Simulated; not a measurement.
**C_i (6-fold void) in C (Fd-3m): charge-transition levels and formation energies**

Wanted: the transition levels of a self-interstitial in C (Fd-3m), from a cell of 128 host atoms with 1 C put in.

Main program and level: unnamed code; place-levels on PBEsol runs: charge-transition levels and formation energies with image-charge correction and potential alignment at the atomic sites; PAW set soft_1.

**Measured values to reproduce.**

“Fermi level pinning by defects can explain the large reported carbon 1s binding energy variations in diamond” (2019, arxiv:1902.02958) quotes from earlier work for C, diamond (bulk crystal): band gap (band gap, experimental literature value) 5.5 eV [literature value quoted in passing in the introduction; temperature not stated].

## (1) The starting structure

The cell holds 129 atoms: 129 C. Its edges and angles: a = 10.052 Å, b = 10.052 Å, c = 10.052 Å, α = 60.0°, β = 60.0°, γ = 60.0°. It derives from C (space group Fd-3m). Nearest the centre at fractional (0.531, 0.156, 0.656): C129 at 0.00 Å, C72 at 1.47 Å, C71 at 1.47 Å, C77 at 1.47 Å, C79 at 1.47 Å, C78 at 1.47 Å, C70 at 1.47 Å, C46 at 2.31 Å.

Screening for the image-charge correction: ε∞ = 5.87, ε0 = 5.87, from a response run on this crystal (DFPT, PBEsol) at that run's own cell.

The cell's shortest repeat is 10.1 Å.

## (2) What was run first

Levels follow from differences of total energies between charge states, each relaxed by itself.

Each atom starts 0.05 Å or so off its site in a random direction: a symmetric start keeps its symmetry, and would miss off-centre moves and Jahn–Teller distortions. Forces are taken at one point at (¼, ¼, ¼). The cell holds 2 electrons more than the neutral one, with a uniform background that keeps it neutral on the whole.

The sampling was tested on the host first: at the k-points planned (1x1x1 shifted 0.25 0.25 0.25) its energy lies 0.034 eV an atom from the dense-mesh value, so the final energies take a denser sampling.

One state's input; the others differ in charge, spin, start and seed, and in occupations where the table says so.

Contents of qm2.relax/input.yaml:

```yaml
crystal:
  lattice:
    - [0.0, 1.77688093, 1.77688093]
    - [1.77688093, 0.0, 1.77688093]
    - [1.77688093, 1.77688093, 0.0]
  atoms:
    - { symbol: C, position: [0.0, 0.0, 0.0] }
    - { symbol: C, position: [0.25, 0.25, 0.25] }
  supercell: [4, 4, 4]
  defects:
    - { interstitial: { symbol: C, position: [0.53125, 0.15625, 0.65625] } }
total_charge: -2
basis:
  ecutwfc: 420
  xc_grid: 2
hamiltonian:
  xc: pbesol
  pseudopotentials: { kind: paw, paw: { folder: soft_1 }, xc_functional: pbe }
kpoints:
  mp_grid: { grid: [1, 1, 1], shift: [0.25, 0.25, 0.25] }
scf:
  occupations: { method: fixed }
  max_iter: 60
output:
  forces: true
  charged_corrections: { epsilon: 5.87, static_epsilon: 5.87 }
relax:
  f_tol: 0.02
  max_steps: 80
  random_displacement: { amplitude: 0.05, seed: 7004 }
checkpoint:
  write: "../qm2.relax.run"
  compress: false
  write_wavefunctions: true
  write_every: 100000
```

On the command line:

```
$ dft run input.yaml --threads 4 --pin off --max-ram 15073MiB --backend cpu --events-out ev --progress --plain --runs-dir out
```

The relaxed structure is kept and the sampling changed to a 2×2×2 shifted mesh.

The run of this state that the levels use, under PBEsol:

Contents of qm2.point/input.yaml:

```yaml
crystal:
  checkpoint: "../qm2.relax.run"
  host: checkpoint
total_charge: -2
basis:
  ecutwfc: 420
  xc_grid: 2
hamiltonian:
  xc: pbesol
  pseudopotentials: { kind: paw, paw: { folder: soft_1 }, xc_functional: pbe }
kpoints:
  mp_grid: { grid: [2, 2, 2], shift: [0.5, 0.5, 0.5] }
scf:
  occupations: { method: fermi_dirac, width: 0.01 }
  max_iter: 60
output:
  forces: true
  eigenvalues: true
  charged_corrections:
    epsilon: 5.87
    static_epsilon: 5.87
    defect_position: [0.53125, 0.15625, 0.65625]
  eigenstates: { localisation: true }
  populations: true
  band_densities: [{ bands: [v1, v1] }, { bands: [c1, c1] }]
  write_density: true
  write_potential: true
  volumetric_format: npy
checkpoint:
  read: "../qm2.relax.run"
  write: "../qm2.point.run"
  compress: false
  write_wavefunctions: false
  write_every: 100000
```

Relaxations under PBEsol at one point at (¼, ¼, ¼); times on 4 threads of Arm Neoverse V1, shared host:

| charge | moment (μB) | occupations | outcome | steps | largest displacement against the far atoms (Å) | time |
| --- | --- | --- | --- | --- | --- | --- |
| −2 | 0 | fixed | converged | 26 | 0.92 | 5.4 min |
| −1 | 1 | fixed | converged | 13 | 0.93 | 8.1 min |
| 0 | 0 | fixed | converged | 17 | 0.45 | 3.7 min |
| +1 | 1 | fixed | converged | 14 | 0.93 | 8.1 min |
| +2 | 0 | fixed | converged | 23 | 0.93 | 4.6 min |
| +2 | 2 | fixed | converged | 13 | 0.93 | 7.5 min |

Single points under PBEsol at a 2×2×2 shifted mesh; times on 4 threads of Arm Neoverse V1, shared host:

```
charge  moment (μB)  occupations    outcome     time
    −2            0  fermi-dirac  converged  2.1 min
    −1            1  fermi-dirac  converged  4.6 min
     0            0  fermi-dirac  converged  2.1 min
    +1            1  fermi-dirac  converged  4.4 min
    +2            0  fermi-dirac  converged  2.2 min
    +2            2  fermi-dirac  converged  4.7 min
```

Distances (Å) from C129 to the nearest atoms after relaxation with PBEsol:

| charge | moment (μB) | 1. | 2. | 3. | 4. | 5. | 6. |
| --- | --- | --- | --- | --- | --- | --- | --- |
| −2 | 0 | C 1.30 | C 1.39 | C 1.39 | C 2.19 | C 2.19 | C 2.19 |
| −1 | 1 | C 1.29 | C 1.40 | C 1.40 | C 2.17 | C 2.17 | C 2.19 |
| 0 | 0 | C 1.41 | C 1.41 | C 1.49 | C 1.50 | C 2.05 | C 2.05 |
| +1 | 1 | C 1.29 | C 1.40 | C 1.40 | C 2.17 | C 2.18 | C 2.18 |
| +2 | 0 | C 1.29 | C 1.39 | C 1.40 | C 2.17 | C 2.17 | C 2.19 |
| +2 | 2 | C 1.29 | C 1.40 | C 1.41 | C 2.17 | C 2.18 | C 2.18 |

## (3) Levels against the band edges, PBEsol

A charged cell interacts with its images and the background, and its potential has another zero than the host's. place-levels removes the first by a point-charge model, screened by the static dielectric constant since the ions have relaxed around the charge, and the second by comparing potentials at atoms far from the defect.

The host is a run of the defect-free crystal in the same cutoffs, grids and k-points, so that basis and sampling errors cancel in part in the differences. The host is run in a cell of 2 atoms on a matching mesh. Its band edges are searched through the zone by a band path, so the gap is smaller than, or equal to, that on the mesh. Chemical potentials are energies per atom of C (diamond), run with the same functional and cutoff. Carbon is taken as diamond, which semilocal functionals can put about 0.1 eV an atom over graphite.

Contents of levels.point.yaml:

```yaml
host:
  run: host.point.run
states: [qm2.point.run, qm1_M1.point.run, q0.point.run, qp1_M1.point.run, qp2.point.run, qp2_M2.point.run]
geometry_from:
  qm2.point.run: qm2.relax.run
  qm1_M1.point.run: qm1_M1.relax.run
  q0.point.run: q0.relax.run
  qp1_M1.point.run: qp1_M1.relax.run
  qp2.point.run: qp2.relax.run
  qp2_M2.point.run: qp2_M2.relax.run
  host.point.run: host.relax.run
chemical_potentials:
  C:
    energy: -246.668769
    dataset: "<sha256 of the dataset>"
epsilon: 5.87
static_epsilon: 5.87
vertical:
  - { from: qm2.point.run, to: qm2.point_neutral.run }
  - { from: qm1_M1.point.run, to: qm1_M1.point_neutral.run }
  - { from: qp1_M1.point.run, to: qp1_M1.point_neutral.run }
  - { from: qp2.point.run, to: qp2.point_neutral.run }
  - { from: qp2_M2.point.run, to: qp2_M2.point_neutral.run }
```

On the command line:

```
$ dft place-levels levels.point.yaml -- --threads 4 --pin off --max-ram 15073MiB
```

Numbers of over 12 decimals in the logs are rounded to 6 here.

Log:

```text
[... repeated set-up lines and file paths are left out, and long positions are rounded to six places ...]
(+2/+1) 0.000 eV above the valence edge (-0.729 eV without the band-filling correction), 4.020 eV under the conduction edge
(+1/0) 2.171 eV above the valence edge, 1.849 eV under the conduction edge; not on the lower envelope
(0/-1) 1.911 eV above the valence edge, 2.109 eV under the conduction edge; not on the lower envelope
(-1/-2) 4.020 eV above the valence edge (+4.515 eV without the band-filling correction), 0.000 eV under the conduction edge
(+1/-1) 2.041 eV above the valence edge, 1.979 eV under the conduction edge: charges between them are lowest nowhere
formation energy of charge +2: +10.760 eV with the Fermi level at the valence edge
formation energy of charge +1: +10.760 eV with the Fermi level at the valence edge
formation energy of charge 0: +12.931 eV with the Fermi level at the valence edge
formation energy of charge -1: +14.842 eV with the Fermi level at the valence edge
formation energy of charge -2: +18.862 eV with the Fermi level at the valence edge
vertical -2 to 0: no energy, since no alignment is typed
  the change from vertical[0].from (qm2.point.run) to vertical[0].to (qm2.point_neutral.run): by its potential at epsilon 5.87 it stands at 0.514 0.261 0.515, with an rms radius of about 2.0 Å (1.1 1.1 1.1 Å across the planes of the cell's vectors); [...]
vertical -1 to 0: no energy, since no alignment is typed
  the change from vertical[1].from (qm1_M1.point.run) to vertical[1].to (qm1_M1.point_neutral.run): by its potential at epsilon 5.87 it stands at 0.551 0.299 0.552, with an rms radius of about 1.7 Å (1.0 1.0 1.0 Å across the planes of the cell's vectors); [...]
vertical +1 to 0: no energy, since no alignment is typed
  the change from vertical[2].from (qp1_M1.point.run) to vertical[2].to (qp1_M1.point_neutral.run): by its potential at epsilon 5.87 it stands at 0.510 0.258 0.758, with an rms radius of about 1.5 Å (0.8 0.9 0.9 Å across the planes of the cell's vectors); [...]
vertical +2 to 0: no energy, since no alignment is typed
  the change from vertical[3].from (qp2.point.run) to vertical[3].to (qp2.point_neutral.run): by its potential at epsilon 5.87 it stands at 0.508 0.256 0.508, with an rms radius of about 1.9 Å (1.1 1.1 1.1 Å across the planes of the cell's vectors); [...]
vertical +2 to 0: no energy, since no alignment is typed
  the change from vertical[4].from (qp2_M2.point.run) to vertical[4].to (qp2_M2.point_neutral.run): by its potential at epsilon 5.87 it stands at 0.511 0.260 0.512, with an rms radius of about 3.1 Å (1.8 1.8 1.8 Å across the planes of the cell's vectors); [...]
  edges by pbesol, gap 4.020 eV; the host is sampled to repeats of 20.10 Å
  the defect's cells are sampled to repeats of 20.10 Å, like sampling
  charge +2: -31835.8492 eV with its correction of +1.701 eV, at epsilon 5.87, aligned at sites: +0.0145 eV, mean over 34 atomic sites at or beyond 5.03 Å from the defect at [0.5313, 0.1563, 0.6563], with +0.008527 for the charge's moments and without [...]
  charge +1: -31823.0444 eV with its correction of +0.468 eV, at epsilon 5.87, aligned at sites: +0.0722 eV, mean over 34 atomic sites at or beyond 5.03 Å from the defect at [0.5313, 0.1563, 0.6563], with +0.003337 for the charge's moments and without [...]
  charge 0: +0.000 eV for its dipole among its images, +0.000 omitted
  charge -1: -31791.8951 eV with its correction of +0.246 eV, at epsilon 5.87, aligned at sites: +0.1501 eV, mean over 34 atomic sites at or beyond 5.03 Å from the defect at [0.5313, 0.1563, 0.6563], with +0.000000 for the charge's moments and without [...]
  charge -2: -31773.8459 eV with its correction of +1.155 eV, at epsilon 5.87, aligned at sites: +0.2139 eV, mean over 34 atomic sites at or beyond 5.03 Å from the defect at [0.5313, 0.1563, 0.6563], with +0.000000 for the charge's moments and without [...]
  charge +2: states[5] (qp2_M2.point.run) stands 0.447 eV higher, with a moment of 2.00 μB against 0.00
  states[5] (qp2_M2.point.run): levels filled in part (TS 0.001 eV): its energy is of no whole electron's
  of states[4] (qp2.point.run): how wide its charge is, is not read beside other atoms or cores, and a band state would take no correction. [...]
  of states[3] (qp1_M1.point.run): how wide its charge is, is not read beside other atoms or cores, and a band state would take no correction. [...]
  of states[1] (qm1_M1.point.run): how wide its charge is, is not read beside other atoms or cores, and a band state would take no correction. [...]
  of states[0] (qm2.point.run): how wide its charge is, is not read beside other atoms or cores, and a band state would take no correction. [...]
  of states[5] (qp2_M2.point.run): how wide its charge is, is not read beside other atoms or cores, and a band state would take no correction. [...]
  of vertical[0].from (qm2.point.run): it parts from the run that its charge is read beside by 2 carriers, of which the mean alone is read, by its potential at epsilon 5.87, taken for that of held ions (one typed too small widens it): that is narrow, but one [...]
  of vertical[3].from (qp2.point.run): it parts from the run that its charge is read beside by 2 carriers, of which the mean alone is read, by its potential at epsilon 5.87, taken for that of held ions (one typed too small widens it): that is narrow, but one [...]
  vertical[4].from (qp2_M2.point.run): levels filled in part (TS 0.001 eV): its energy is of no whole electron's
  of vertical[4].from (qp2_M2.point.run): its moments are held at its close (magnetization.spin_locking), by a field of 0.574 eV a Bohr magneton, and its energy and levels are of the state that this holds: a run that lets them go can end lower; [...]
```

Wall time 1.2 s (4 threads of Arm Neoverse V1, shared host).

Levels between the charges placed, in eV above the valence top:

|  | gap (eV) | (+2/+1) | (+1/0) | (0/−1) | (−1/−2) |
| --- | --- | --- | --- | --- | --- |
| PBEsol | 4.02 | 0.00 | 2.17 | 1.91 | 4.02 |

Corrections by state:

```
charge  moment (μB)  image terms and alignment (eV)  band filling (eV)  ε used  over the lowest of its charge, as the program ranks them, band filling apart (eV)
    +2          0.0                           1.701             -0.729    5.87                                                                              0.000
    +1          1.0                           0.468                  -    5.87                                                                              0.000
     0          0.0                           0.000                  -       -                                                                              0.000
    −1          1.0                           0.246                  -    5.87                                                                              0.000
    −2          0.0                           1.155             -0.496    5.87                                                                              0.000
    +2          2.0                           1.367                  -    5.87                                                                              0.447
```

The charged structures listed were also run neutral, and place-levels reads from each pair, by the potential or the spins, how wide the charge is by which they differ; that can be the carrier of either run.

| charge | rms radius (Å) | spread where it is widest against the cell (Å) | wide from (Å) | reading |
| --- | --- | --- | --- | --- |
| +2 | 1.9 | 1.09 | 1.42 | narrow |
| +1 | 1.5 | 0.86 | 1.42 | narrow |
| −1 | 1.7 | 0.98 | 1.42 | narrow |
| −2 | 2.0 | 1.14 | 1.42 | narrow |

The neutral runs of these pairs need not share the spin of the lowest neutral state, and very wide values only mean spread over the cell.

From the program's caveats on the states, each cut to its opening words:

- charge +2, +1 (1 μB), −1 (1 μB), −2, +2 (2 μB): how wide its charge is, is not read beside other atoms or cores, and a band state would take no correction
- charge +2: a band-filling correction moves a carrier to the host's band edge, which changes its energy by -0.729 eV
- charge +2: the far atoms show a dipole or second moment of the defect's charge, for which the correction takes or leaves out 0.106 eV: further moments aren't read, and [...]
- charge −2: a band-filling correction moves a carrier to the host's band edge, which changes its energy by -0.496 eV
- charge −2: the far atoms show a dipole or second moment of the defect's charge, for which the correction takes or leaves out 0.155 eV: further moments aren't read, and [...]
- charge +2 (2 μB): its moments are held at its close (magnetization.spin_locking), by a field of 0.574 eV a Bohr magneton, and its energy and levels are of the state that this [...]

Chemical potentials of the elements' reference phases, run alike. Formation energy by charge state (elemental references; gap 4.02 eV):

```csv
charge,at valence top (eV),at conduction bottom (eV),correction included (eV)
+2,10.76,18.80,0.97
+1,10.76,14.78,0.47
0,12.93,12.93,0.00
−1,14.84,10.82,0.25
−2,18.86,10.82,0.66
```

Fermi level (eV), lowest formation energy (eV) and a bar from the least value:
```
     0.00      10.76 
     0.37      11.13 ######
     0.73      11.49 ############
     1.10      11.86 #################
     1.46      12.22 #######################
     1.83      12.59 #############################
     2.19      12.65 ##############################
     2.56      12.28 ########################
     2.92      11.92 ##################
     3.29      11.55 #############
     3.65      11.19 #######
     4.02      10.82 #
```

## (4) Effect of the sampling

The relaxations' own energies give the levels at their sampling, for comparison.

Contents of levels.relax_mesh.yaml:

```yaml
host:
  run: host.relax.run
states: [qm2.relax.run, qm1_M1.relax.run, q0.relax.run, qp1_M1.relax.run, qp2.relax.run, qp2_M2.relax.run]
chemical_potentials:
  C:
    energy: -246.668769
    dataset: "<sha256 of the dataset>"
```

On the command line:

```
$ dft place-levels levels.relax_mesh.yaml -- --threads 4 --pin off --max-ram 15073MiB
```

Log:

```text
(+2/+1) 0.035 eV beneath the valence edge (-0.745 eV without the band-filling correction), in the valence band
[...]
formation energy of charge +2: +10.682 eV with the Fermi level at the valence edge
formation energy of charge +1: +10.647 eV with the Fermi level at the valence edge
formation energy of charge 0: +12.674 eV with the Fermi level at the valence edge
formation energy of charge -1: +14.412 eV with the Fermi level at the valence edge
formation energy of charge -2: +18.423 eV with the Fermi level at the valence edge
  edges by pbesol, gap 4.011 eV; the host is sampled to repeats of 10.05 Å
[... the lines on each state left out ...]
```

It took 0.32 s on 4 threads.

Levels between neighbouring charges, in eV above the valence top:

|  | gap (eV) | (+2/+1) | (+1/0) | (0/−1) | (−1/−2) |
| --- | --- | --- | --- | --- | --- |
| one point at (¼, ¼, ¼) | 4.01 | -0.03 | 2.03 | 1.74 | 4.01 |
| a 2×2×2 shifted mesh | 4.02 | 0.00 | 2.17 | 1.91 | 4.02 |

Going from one point at (¼, ¼, ¼) to a 2×2×2 shifted mesh moves the levels that carry no band-filling term by up to 0.17 eV and formation energies against the elements by up to 0.44 eV; band-filling terms, which differ between samplings, are in these energies.

## (5) Outcome

```yaml
gap_of_the_host: 4.02 eV (PBEsol)
level_plus_2_plus_1: 0.00 eV above the valence top (-0.73 eV above the valence top without the band-filling term)
level_plus_1_over_0: 2.17 eV above the valence top, not a change between lowest states
level_0_minus_1: 1.91 eV above the valence top, not a change between lowest states
level_minus_1_minus_2: 4.02 eV above the valence top, at the conduction bottom (4.52 eV above the valence top without the band-filling term)
level_plus_1_minus_1: 2.04 eV above the valence top
lowest_of_the_charges_placed_just_above_the_valence_top_0p02_ev: +1
lowest_of_the_charges_placed_just_below_the_conduction_bottom_0p02_ev: −1
lowest_formation_energy_at_mid_gap_of_the_charges_run_elemental_references: 12.77 eV
standing_of_these_levels: doubtful, see below
```

In words: Of the charges placed (−2, −1, 0, +1 and +2), the lowest changes at 2.04 eV (+1/−1) above the valence top, in a gap of 4.02 eV. A neutral run at a charged structure lies 0.95 eV below the neutral state placed. Unless it holds a band carrier, charge 0 isn't at its lowest here, and with that energy the steps would read (+1/0) 1.22 eV and (0/−1) 2.86 eV, which can change which charges are lowest. (+1/−1) passes over charge 0, which lies 0.13 eV above the two there; a lower structure or spin state of it, if missed, would change that. States placed: +2 at 0 μB and 2 μB; +1 at 1 μB; 0 at 0 μB; −1 at 1 μB; −2 at 0 μB. Other spin states or structures, where not listed, weren't placed. The program finds carriers beyond a band edge of the host and adds a band-filling term at charge −2 (-0.50 eV) and +2 (-0.73 eV); steps to such a charge show no bound level, and a defect level inside a band would be read the same way. Corrections reach 1.7 eV, so the cell is small for these charges and their levels are rough. At charge −2, −1, +1 and +2 the atom put in ends up to 0.9 Å from its starting place, so the name tells the start alone and the levels can join different sites. Going from one point at (¼, ¼, ¼) to a 2×2×2 shifted mesh moves the levels that carry no band-filling term by up to 0.17 eV and formation energies against the elements by up to 0.44 eV; band-filling terms, which differ between samplings, are in these energies. Charge −2 ran without spin polarisation alone, with filled and empty levels under 1 eV apart; a triplet, if lower, would move its levels. Keep in mind: PBEsol makes the gap too small and tends to spread out bound carriers; force components of up to 0.48 eV/Å remain in a run at the final settings.

Calculation against experiment:

| quantity | measured | PBEsol |
| --- | --- | --- |
| band gap (least gap of the host) (eV) | 5.5 | 4.02 (-1.48 eV) |

Measured values from arxiv:1902.02958 (2019).

**Verdict.** The band gap is off by -1.48 eV: a clear miss. Local and semilocal functionals usually give gaps below the measured ones. Zero-point and thermal motion shift the measured gap.

[Logs are printed without paths, hosts, clocks, repeated set-up lines and the standing remarks that a program may print on its own settings, such as how far it seeks lower states.]

[Hosts, paths, dates, database ids (printed as entryN), source tags and the programs' standing remarks are cut or masked in the printed files.]

[Where a table of states has a column of steps, it counts the stored structures, which are thinned; the runs took as many ionic steps or more.]

[A defect's name tells the site on which it was built; relaxed atoms can leave that site.]

[For some hosts the program warned that the k-mesh of the response run may be too coarse for force constants and the static dielectric constant; such warnings are not shown here.]
